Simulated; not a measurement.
## Ba2HN: convergence and level of theory in optics

How far do the settings move the optical read-outs of Ba2HN?

Method: DFT, PBE, plane-wave PAW, default files, scalar-relativistic, independent-particle optical response without local fields.

Report form: the programs' logs are mostly left out.

In doubt: masses and optical values from hybrid runs of this build are listed as unsure, which bears on optical spectra.

**1. The structure**

The structure is trigonal, space group R-3m (No. 166). Conventional cell: a = 4.026 Å, b = 4.026 Å, c = 20.493 Å, α = 90.00°, β = 90.00°, γ = 120.00°. Nearest to Ba lie 3 N at 2.77 Å and 3 H at 3.01 Å. Nearest to N lie 6 Ba at 2.77 Å. Nearest to H lie 6 Ba at 3.01 Å. Farther neighbours and most contacts between anions are not listed.

Coordinates:

```
Ba N H
1.0
     2.01300    1.16221    6.83100
    -2.01300    1.16221    6.83100
     0.00000   -2.32441    6.83100
Ba N H
2 1 1
Direct
  0.75996 0.75996 0.75996
  0.24004 0.24004 0.24004
  0.50000 0.50000 0.50000
  0.00000 0.00000 0.00000
```

**2. Spectrum**

The spectrum is a sum over vertical transitions between filled and empty bands at the fixed density, so many empty bands are needed.

The input, input.yaml:

```yaml
crystal:
  lattice:
    - [2.013, 1.1622060919, 6.831]
    - [-2.013, 1.1622060919, 6.831]
    - [0.0, -2.3244121838, 6.831]
  atoms:
    - { symbol: Ba, position: [0.75996, 0.75996, 0.75996] }
    - { symbol: Ba, position: [0.24004, 0.24004, 0.24004] }
    - { symbol: "N", position: [0.5, 0.5, 0.5] }
    - { symbol: H, position: [0.0, 0.0, 0.0] }
kpoints:
  mp_grid: { grid: [7, 7, 7] }
scf:
  occupations: { method: fixed }
hamiltonian:
  xc: pbe
  pseudopotentials: { kind: paw }
output:
  optics:
    e_range: [0, 20]
    de: 0.05
    sigma: 0.15
    nscf_kmesh: { grid: [8, 8, 8] }
    bands: { spectra_wanted_up_to: 20 }
```

On the command line:

```bash
> dft run input.yaml --threads 4 --pin off --max-ram 8192MiB --backend cpu --events-out ev --progress --plain --runs-dir out
```

The job ended after 29 s (4 threads of Intel Xeon Platinum 8488C (Sapphire Rapids), shared host; peak memory 1.4 GiB; 1.9 min of CPU time).

This step gave:

```
electronic dielectric constant ε∞, mean over x, y and z (by symmetry where fewer were run)                                                          : 7.243
absorption onset, first axis (α over 10⁴ cm⁻¹, or the direct gap if that lies higher)                                                               : 1.378 eV
main peak of Im epsilon, first axis                                                                                                                 : 3.088 eV
photocurrent from vertical transitions in a film 500 nm thick on a perfect mirror (two passes), AM1.5G, no front reflection, all carriers collected : 32.55 mA/cm²
least direct gap on the mesh                                                                                                                        : 1.378 eV
bands summed                                                                                                                                        : 57
spectra valid up to                                                                                                                                 : 21.17 eV
program's estimate of the k-sum error in Im epsilon                                                                                                 : 0.22 %
electrons in the f-sum                                                                                                                              : 23.47
```

The Im ε has structure finer than the step of the table below, so its rows give means over 0.5 eV, whole bins alone (the curve runs from 0 to 20 eV). Peaks (eV: height): E ∥ x or y 3.10: 7.30, 4.85: 6.75, 13.70: 3.20, 15.15: 2.66; E ∥ z 2.35: 13.0, 6.85: 5.62, 14.30: 3.55.

Table of Im ε by photon energy; means over each step:

| photon energy (eV) | E ∥ x or y | E ∥ z |
| --- | --- | --- |
| 0.5 | 0 | 0 |
| 1.0 | 0.00976 | 0.0152 |
| 1.5 | 1.07 | 0.722 |
| 2.0 | 3.98 | 3.79 |
| 2.5 | 6.89 | 10.5 |
| 3.0 | 6.90 | 6.67 |
| 3.5 | 5.72 | 5.31 |
| 4.0 | 5.10 | 2.80 |
| 4.5 | 5.24 | 2.74 |
| 5.0 | 6.18 | 3.63 |
| 5.5 | 4.87 | 5.02 |
| 6.0 | 4.03 | 5.25 |
| 6.5 | 3.06 | 5.20 |
| 7.0 | 3.29 | 5.26 |
| 7.5 | 3.29 | 4.33 |
| 8.0 | 2.58 | 2.49 |
| 8.5 | 1.76 | 1.20 |
| 9.0 | 1.60 | 1.23 |
| 9.5 | 2.04 | 1.56 |
| 10.0 | 1.27 | 0.935 |
| 10.5 | 0.739 | 0.400 |
| 11.0 | 0.461 | 0.361 |
| 11.5 | 0.641 | 0.446 |
| 12.0 | 0.823 | 0.516 |
| 12.5 | 0.700 | 0.643 |
| 13.0 | 0.620 | 0.605 |
| 13.5 | 2.59 | 1.65 |
| 14.0 | 2.65 | 2.76 |
| 14.5 | 1.91 | 2.91 |
| 15.0 | 2.32 | 2.15 |
| 15.5 | 2.51 | 1.85 |
| 16.0 | 2.28 | 2.66 |
| 16.5 | 2.11 | 2.33 |
| 17.0 | 1.91 | 2.19 |
| 17.5 | 1.89 | 2.42 |
| 18.0 | 1.97 | 2.05 |
| 18.5 | 2.10 | 2.23 |
| 19.0 | 2.14 | 2.44 |
| 19.5 | 1.75 | 2.00 |

**3. Base functional on a coarse mesh, 5×5×5**

To tell the functional's effect from that of the sum over k, the base functional is repeated as a sum at the points of a coarse mesh.

input.yaml, the sections that differ from step 2:

```yaml
kpoints:
  mp_grid: { grid: [4, 4, 4] }
scf:
  occupations: { method: fixed }
  n_extra_bands: 16
output:
  optics:
    e_range: [0, 12]
    de: 0.05
    sigma: 0.2
    nscf_kmesh: { grid: [5, 5, 5] }
    kdotp_interpolation: "off"
    bands: scf
# crystal, hamiltonian: as in step 2
```

Run time: 1.8 s. Hardware: 4 threads; peak memory 0.4 GiB.

Read-outs, printed or worked out from the files:

| Item | Value |
| --- | --- |
| electronic dielectric constant ε∞, mean over x, y and z (by symmetry where fewer were run) | 6.975 |
| least direct gap on the mesh | 1.375 eV |
| bands summed | 29 |
| spectra valid up to | 8.189 eV |
| electrons in the f-sum | 17.59 |

The sum runs over mesh points 0.37 Å⁻¹ apart with no interpolation, so peaks are partly noise of the mesh, and static values can be far off.

The runs together, line E ∥ x or y. Im ε, E ∥ x or y against photon energy; read off at these points:

| photon energy (eV) | base run | base functional on a coarse mesh, 5×5×5 |
| --- | --- | --- |
| 0.0 | 0 | 0 |
| 1.0 | 1.5e-4 | 0.00216 |
| 2.0 | 3.67 | 3.49 |
| 2.4 | 7.22 | 7.51 |
| 3.0 | 7.09 | 7.51 |
| 4.0 | 5.16 | 5.05 |
| 4.8 | 6.70 | 6.55 |
| 5.0 | 6.29 | 5.68 |
| 6.0 | 4.02 | 3.63 |
| 7.0 | 3.30 | 3.53 |
| 7.4 | 3.59 | 4.18 |
| 8.0 | 2.62 | 2.29 |
| 9.0 | 1.46 | - |
| 10.0 | 1.26 | - |
| 11.0 | 0.460 | - |
| 12.0 | 0.782 | - |
| 13.0 | 0.480 | - |
| 13.7 | 3.20 | - |
| 14.0 | 2.60 | - |
| 15.0 | 2.47 | - |
| 16.0 | 2.23 | - |
| 17.0 | 1.90 | - |
| 18.0 | 1.96 | - |
| 19.0 | 2.21 | - |
| 20.0 | 1.27 | - |

ε∞ goes from 7.24 to 6.98 and the least direct gap goes from 1.38 to 1.37 eV, in 6.1 % of the base run's time. The lines are 0.2 eV wide here and 0.15 eV there, which moves peaks by itself. This run lacks the estimate for the higher bands; the summed bands alone gave 7.22 in the other.

**4. Hybrid HSE06**

A hybrid functional mixes in exact exchange, which opens the gap towards quasiparticle values at a higher cost.

This step: DFT, HSE06, plane-wave PAW, default files, scalar-relativistic, independent-particle optical response without local fields.

input.yaml: that of step 3 with these lines changed.

```diff
@@ -16,3 +16,3 @@
 hamiltonian:
-  xc: pbe
+  xc: hse06
   pseudopotentials: { kind: paw }
@@ -24,3 +24,2 @@
     nscf_kmesh: { grid: [5, 5, 5] }
-    kdotp_interpolation: "off"
     bands: scf
```

The job ended after 16 min (4 threads; peak memory 1.8 GiB; 54 min of CPU time).

Read-outs, printed or worked out from the files:

* electronic dielectric constant ε∞, mean over x, y and z (by symmetry where fewer were run): 5.134
* least direct gap on the mesh: 2.256 eV
* spectra valid up to: 7.128 eV
* electrons in the f-sum: 20.61

The sum runs over mesh points 0.37 Å⁻¹ apart with no interpolation, so peaks are partly noise of the mesh and static values carry its error.

The runs together, line E ∥ x or y. Im ε, E ∥ x or y against photon energy; read off at these points:

| photon energy (eV) | yardstick | hybrid HSE06 |
| --- | --- | --- |
| 0.80 | 1.7e-5 | 0 |
| 1.00 | 0.00216 | 0 |
| 1.20 | 0.0470 | 0 |
| 1.40 | 0.373 | 0 |
| 1.60 | 1.77 | 0 |
| 1.80 | 3.31 | 1.8e-4 |
| 2.00 | 3.49 | 0.00791 |
| 2.20 | 6.03 | 0.105 |
| 2.35 | 7.52 | 0.513 |
| 2.40 | 7.51 | 0.786 |
| 2.60 | 6.48 | 2.19 |
| 2.80 | 6.26 | 2.51 |
| 3.00 | 7.51 | 3.39 |
| 3.10 | 7.85 | 4.78 |
| 3.20 | 7.37 | 5.71 |
| 3.40 | 5.90 | 4.93 |
| 3.60 | 4.88 | 4.45 |
| 3.80 | 5.58 | 5.45 |
| 3.90 | 5.87 | 5.81 |
| 3.95 | 5.57 | 5.84 |
| 4.00 | 5.05 | 5.79 |
| 4.20 | 4.08 | 4.96 |
| 4.40 | 5.12 | 4.09 |
| 4.60 | 5.73 | 3.01 |
| 4.75 | 6.56 | 3.84 |
| 4.80 | 6.55 | 4.26 |
| 5.00 | 5.68 | 3.81 |
| 5.20 | 5.98 | 2.90 |
| 5.40 | 5.70 | 4.21 |
| 5.60 | 4.62 | 4.53 |
| 5.80 | 4.16 | 5.67 |
| 5.85 | 4.08 | 5.80 |
| 6.00 | 3.63 | 5.49 |
| 6.20 | 3.28 | 5.45 |
| 6.40 | 3.21 | 4.93 |
| 6.60 | 2.92 | 4.57 |
| 6.80 | 2.71 | 3.80 |
| 7.00 | 3.53 | 3.50 |
| 7.20 | 4.40 | - |
| 7.25 | 4.48 | - |
| 7.40 | 4.18 | - |
| 7.60 | 3.13 | - |
| 7.80 | 2.65 | - |
| 8.00 | 2.29 | - |

Against “base functional on a coarse mesh, 5×5×5”: ε∞ goes from 6.98 to 5.13 and the least direct gap goes from 1.37 to 2.26 eV, at 542 times that run's time.

**5. Functional LDA**

The cell stays as it is, so only the potential changes with the functional.

This step: DFT, LDA, plane-wave PAW, default files, scalar-relativistic, independent-particle optical response without local fields.

input.yaml: that of step 4 with these lines changed.

```diff
@@ -11,8 +11,7 @@
 kpoints:
-  mp_grid: { grid: [4, 4, 4] }
+  mp_grid: { grid: [7, 7, 7] }
 scf:
   occupations: { method: fixed }
-  n_extra_bands: 16
 hamiltonian:
-  xc: hse06
+  xc: lda
   pseudopotentials: { kind: paw }
@@ -20,6 +19,6 @@
   optics:
-    e_range: [0, 12]
+    e_range: [0, 20]
     de: 0.05
-    sigma: 0.2
-    nscf_kmesh: { grid: [5, 5, 5] }
-    bands: scf
+    sigma: 0.15
+    nscf_kmesh: { grid: [8, 8, 8] }
+    bands: { spectra_wanted_up_to: 20 }
```

It took 32 s on 4 threads; peak memory 1.4 GiB.

Read-outs, printed or worked out from the files:

| Quantity | Value |
| --- | --- |
| electronic dielectric constant ε∞, mean over x, y and z (by symmetry where fewer were run) | 7.737 |
| absorption onset, first axis (α over 10⁴ cm⁻¹, or the direct gap if that lies higher) | 1.280 eV |
| main peak of Im epsilon, first axis | 2.319 eV |
| photocurrent from vertical transitions in a film 500 nm thick on a perfect mirror (two passes), AM1.5G, no front reflection, all carriers collected | 35.62 mA/cm² |
| least direct gap on the mesh | 1.280 eV |
| bands summed | 57 |
| spectra valid up to | 21.10 eV |
| program's estimate of the k-sum error in Im epsilon | 0.21 % |
| electrons in the f-sum | 23.46 |

The Im ε, E ∥ x or y has structure finer than the step of the table below, so its rows give means over 0.5 eV, whole bins alone (the curve runs from 0 to 20 eV). Peaks (eV: height): base run 3.10: 7.30, 4.85: 6.75, 13.70: 3.20, 15.15: 2.66; functional LDA 2.30: 7.86, 4.65: 7.17, 13.50: 3.26, 14.90: 2.61.

The runs together, line E ∥ x or y. Table of Im ε, E ∥ x or y by photon energy; means over each step:

| photon energy (eV) | base run | functional LDA |
| --- | --- | --- |
| 0.5 | 0 | 0 |
| 1.0 | 0.00976 | 0.0630 |
| 1.5 | 1.07 | 1.81 |
| 2.0 | 3.98 | 5.11 |
| 2.5 | 6.89 | 7.35 |
| 3.0 | 6.90 | 7.23 |
| 3.5 | 5.72 | 6.09 |
| 4.0 | 5.10 | 5.05 |
| 4.5 | 5.24 | 6.07 |
| 5.0 | 6.18 | 5.62 |
| 5.5 | 4.87 | 4.72 |
| 6.0 | 4.03 | 3.86 |
| 6.5 | 3.06 | 3.12 |
| 7.0 | 3.29 | 3.25 |
| 7.5 | 3.29 | 3.18 |
| 8.0 | 2.58 | 2.61 |
| 8.5 | 1.76 | 1.83 |
| 9.0 | 1.60 | 1.64 |
| 9.5 | 2.04 | 2.03 |
| 10.0 | 1.27 | 1.25 |
| 10.5 | 0.739 | 0.741 |
| 11.0 | 0.461 | 0.614 |
| 11.5 | 0.641 | 0.726 |
| 12.0 | 0.823 | 0.881 |
| 12.5 | 0.700 | 0.520 |
| 13.0 | 0.620 | 1.21 |
| 13.5 | 2.59 | 3.05 |
| 14.0 | 2.65 | 2.25 |
| 14.5 | 1.91 | 1.83 |
| 15.0 | 2.32 | 2.54 |
| 15.5 | 2.51 | 2.36 |
| 16.0 | 2.28 | 2.18 |
| 16.5 | 2.11 | 1.95 |
| 17.0 | 1.91 | 1.87 |
| 17.5 | 1.89 | 1.84 |
| 18.0 | 1.97 | 1.95 |
| 18.5 | 2.10 | 2.00 |
| 19.0 | 2.14 | 2.03 |
| 19.5 | 1.75 | 1.60 |

ε∞ goes from 7.24 to 7.74, the least direct gap goes from 1.38 to 1.28 eV, the onset goes from 1.38 to 1.28 eV and the main peak goes from 3.09 to 2.32 eV, at about the same cost.

**6. Functional r2SCAN**

r2SCAN is a meta-GGA; through the kinetic-energy density it tends to open gaps somewhat over a GGA.

This step: DFT, r2SCAN, plane-wave PAW, default files, scalar-relativistic, independent-particle optical response without local fields.

input.yaml: that of step 5 with these lines changed.

```diff
@@ -15,3 +15,3 @@
 hamiltonian:
-  xc: lda
+  xc: r2scan
   pseudopotentials: { kind: paw }
```

It took 52 s on 4 threads; peak memory 1.8 GiB; 3.4 min of CPU time.

Read-outs, printed or worked out from the files:

- electronic dielectric constant ε∞, mean over x, y and z (by symmetry where fewer were run): 6.385
- absorption onset, first axis (α over 10⁴ cm⁻¹, or the direct gap if that lies higher): 1.619 eV
- main peak of Im epsilon, first axis: 3.341 eV
- centre of weight of the strongest loss peak in the window: 10.98 eV
- photocurrent from vertical transitions in a film 500 nm thick on a perfect mirror (two passes), AM1.5G, no front reflection, all carriers collected: 24.22 mA/cm²
- least direct gap on the mesh: 1.605 eV
- spectra valid up to: 22.07 eV
- program's estimate of the k-sum error in Im epsilon: 0.25 %
- electrons in the f-sum: 24.55

The Im ε, E ∥ x or y has structure finer than the step of the table below, so its rows give means over 0.5 eV, whole bins alone (the curve runs from 0 to 20 eV). Peaks (eV: height): base run 3.10: 7.30, 4.85: 6.75, 13.70: 3.20, 15.15: 2.66; functional r2SCAN 3.35: 6.33, 5.30: 5.99, 7.85: 3.72, 14.45: 3.05, 16.10: 2.54.

The runs together, line E ∥ x or y. Im ε, E ∥ x or y against photon energy; means over each step:

| photon energy (eV) | base run | functional r2SCAN |
| --- | --- | --- |
| 0.5 | 0 | 0 |
| 1.0 | 0.00976 | 1.4e-5 |
| 1.5 | 1.07 | 0.211 |
| 2.0 | 3.98 | 2.11 |
| 2.5 | 6.89 | 5.44 |
| 3.0 | 6.90 | 5.96 |
| 3.5 | 5.72 | 5.44 |
| 4.0 | 5.10 | 4.75 |
| 4.5 | 5.24 | 3.82 |
| 5.0 | 6.18 | 5.04 |
| 5.5 | 4.87 | 5.57 |
| 6.0 | 4.03 | 4.41 |
| 6.5 | 3.06 | 3.51 |
| 7.0 | 3.29 | 2.86 |
| 7.5 | 3.29 | 3.23 |
| 8.0 | 2.58 | 3.27 |
| 8.5 | 1.76 | 2.42 |
| 9.0 | 1.60 | 1.67 |
| 9.5 | 2.04 | 1.44 |
| 10.0 | 1.27 | 1.84 |
| 10.5 | 0.739 | 1.49 |
| 11.0 | 0.461 | 0.787 |
| 11.5 | 0.641 | 0.484 |
| 12.0 | 0.823 | 0.394 |
| 12.5 | 0.700 | 0.677 |
| 13.0 | 0.620 | 0.841 |
| 13.5 | 2.59 | 0.580 |
| 14.0 | 2.65 | 1.48 |
| 14.5 | 1.91 | 2.85 |
| 15.0 | 2.32 | 2.18 |
| 15.5 | 2.51 | 1.77 |
| 16.0 | 2.28 | 2.46 |
| 16.5 | 2.11 | 2.32 |
| 17.0 | 1.91 | 2.24 |
| 17.5 | 1.89 | 1.91 |
| 18.0 | 1.97 | 1.79 |
| 18.5 | 2.10 | 1.86 |
| 19.0 | 2.14 | 1.97 |
| 19.5 | 1.75 | 2.05 |

ε∞ goes from 7.24 to 6.39, the least direct gap goes from 1.38 to 1.61 eV, the onset goes from 1.38 to 1.62 eV and the main peak goes from 3.09 to 3.34 eV, at 1.8 times the base run's time.

**7. Static response with local fields, r2SCAN**

Perturbation theory gives the static response with local fields and the functional's kernel, and it needs no empty bands.

This step: DFT, r2SCAN, plane-wave PAW, default files, scalar-relativistic, static field response by perturbation theory with local fields.

input.yaml: that of step 6 with these lines changed.

```diff
@@ -17,8 +17,2 @@
   pseudopotentials: { kind: paw }
-output:
-  optics:
-    e_range: [0, 20]
-    de: 0.05
-    sigma: 0.15
-    nscf_kmesh: { grid: [8, 8, 8] }
-    bands: { spectra_wanted_up_to: 20 }
+dielectric: {}
```

The job ended after 2.3 min (4 threads; peak memory 3.1 GiB; 8.2 min of CPU time).

Numbers from this step:

```
electronic dielectric constant ε∞, mean over x, y and z (by symmetry where fewer were run) : 6.079
```

ε∞ with local fields:

```
6.29 0.00 0.00
0.00 6.29 0.00
0.00 0.00 5.65
```

Diagonal elements. Born, by row:

| atom | Z*xx (e) | Z*yy (e) | Z*zz (e) |
| --- | --- | --- | --- |
| Ba1 | 2.722 | 2.722 | 2.052 |
| Ba2 | 2.722 | 2.722 | 2.052 |
| N3 | -4.134 | -4.134 | -2.533 |
| H4 | -1.31 | -1.31 | -1.57 |

The principal values of the ε∞ with local fields are 5.65, 6.29 and 6.29.

**8. Cost and result**

Missteps, static runs and runs along another axis are left out of this table.

Times are for 4 threads of Intel Xeon Platinum 8488C (Sapphire Rapids), shared host. The runs compared:

| no. | run | electronic dielectric constant ε∞, mean over x, y and z (by symmetry where fewer were run) | least direct gap on the mesh (eV) | time | memory (GiB) |
| --- | --- | --- | --- | --- | --- |
| 1 | spectrum | 7.243 | 1.378 | 29 s | 1.4 |
| 2 | base functional on a coarse mesh, 5×5×5 (k not converged) | 6.975 | 1.375 | 1.8 s | 0.40 |
| 3 | hybrid HSE06 (k not converged) | 5.134 | 2.256 | 16 min | 1.8 |
| 4 | functional LDA | 7.737 | 1.280 | 32 s | 1.4 |
| 5 | functional r2SCAN | 6.385 | 1.605 | 52 s | 1.8 |

**9. Summary of results**

```
electronic dielectric constant ε∞, mean over x, y and z (by symmetry where fewer were run) (independent particles)                                  : 7.24
absorption onset, first axis (α over 10⁴ cm⁻¹, or the direct gap if that lies higher)                                                               : 1.38 eV
main peak of Im epsilon, first axis                                                                                                                 : 3.09 eV
photocurrent from vertical transitions in a film 500 nm thick on a perfect mirror (two passes), AM1.5G, no front reflection, all carriers collected : 32.6 mA/cm²
electronic dielectric constant ε∞, mean over x, y and z (by symmetry where fewer were run) (static response with local fields, r2SCAN)              : 6.08
```

In words: ε∞ moves most in “hybrid HSE06, against base functional on a coarse mesh, 5×5×5” (-26 %), “functional r2SCAN” (-12 %) and “functional LDA” (+7 %). Absorption passes 10⁴ cm⁻¹ from the direct gap on, 1.38 eV, in the infrared, so it absorbs across the visible. Across the runs of step 8 the electronic dielectric constant ε∞, mean over x, y and z (by symmetry where fewer were run) runs from 5.13 (hybrid HSE06 (k not converged)) to 7.74 (functional LDA), while the wall time spans a factor of 542. In the base spectrum excitons and phonon-assisted transitions are missing, and so are local fields; PBE gaps are as a rule too small, which pulls the onset down and ε∞ up. In the base run ε includes the program's bounded estimate of what the bands above those summed add. Spin-orbit coupling is left out although heavy atoms are present.

[Logs are printed without paths, hosts, clocks, repeated set-up lines and the standing remarks that a program may print on its own settings, such as how far it seeks lower states.]

[Hosts, paths, dates, database ids (printed as entryN), source tags and the programs' standing remarks are cut or masked in the printed files.]
